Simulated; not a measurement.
# Hf (P6_3/mmc, 2 atoms in the cell): free strain along b against strain, fitted and tested on a withheld row

System: Hf (P6_3/mmc, 2 atoms in the cell), 2 Hf in the cell. From the study “Hf (P6_3/mmc, 2 atoms in the cell) under uniaxial strain along c”.

Method: DFT LDA, scalar-relativistic, plane waves, PAW; PAW set soft_1. Settings shared by all rows: cutoff 420 eV, 15×15×8 k-mesh. Spin-orbit coupling is left out, which can matter for the heavy elements here. The PAW files were made for PBE; the program adapts parts of them to the functional of the run, but their partial waves stay those of PBE, an approximation that was not tested in this session. Only the zone centre was solved, so an instability at another wavevector cannot show here.

Stress is positive in compression; energies are extrapolated to zero smearing, and E0 is that at rest; the edges not held and the atoms are relaxed in each cell; all runs use 15×15×8 k points and Methfessel-Paxton smearing of 0.2 eV.

Results; the value marked ? is withheld:

```
strain (%)  free strain along b (%)
        -4                        ?
        -3                    0.922
        -2                    0.607
        -1                    0.304
         0                    0.000
         1                   -0.294
         2                   -0.588
         3                   -0.881
         4                   -1.179
```

Q: Choose a law, fit it, and give the withheld free strain along b (strain = -4 %).

**Law.** A free edge answers a strain in proportion at first, so a cubic holds the ratio and its change. In symbols, y = c0 + c1 x + c2 x² + c3 x³, both in %, with free strain along b in %.

**Fit.** Least squares on 8 rows gives c0 = 0.001868, c1 = -0.29747, c2 = 0.0020162 and c3 = -3.5606e-4.

```
strain (%)  computed      fit  computed − fit
        -3     0.922   0.9220          0.0000
        -2     0.607   0.6077         -0.0007
        -1     0.304   0.3017          0.0023
         0     0.000   0.0019         -0.0019
         1    -0.294  -0.2939         -0.0001
         2    -0.588  -0.5879         -0.0001
         3    -0.881  -0.8820          0.0010
         4    -1.179  -1.1785         -0.0005
```

At zero strain the ratio is −c1 = 0.297, the Poisson ratio for this pair of directions.

**Prediction.** At strain = -4 % the law predicts 1.2468 %. The computed value is 1.249 %, 0.0022 above the prediction (0.2 % of it). The row lies beyond the fitted rows, so this is an extrapolation. The miss is 1.9 times the rms residual of the fit, 0.0011.

Wall times in the study that this comes from, which may hold more runs than are used here (LDA, Hf, 2 atoms, k-mesh 15×15×8, cutoff 420 eV), all on 4 threads of Arm Neoverse V1, shared host:

| run | runs | wall time |
| --- | --- | --- |
| cell relaxation | 10 | 11 to 34 s each |
| DFPT phonons | 9 | 34 to 35 s each |

[Logs are printed without paths, hosts, clocks, repeated set-up lines and the standing remarks that a program may print on its own settings, such as how far it seeks lower states.]

[Hosts, paths, dates, database ids (printed as entryN), source tags and the programs' standing remarks are cut or masked in the printed files.]
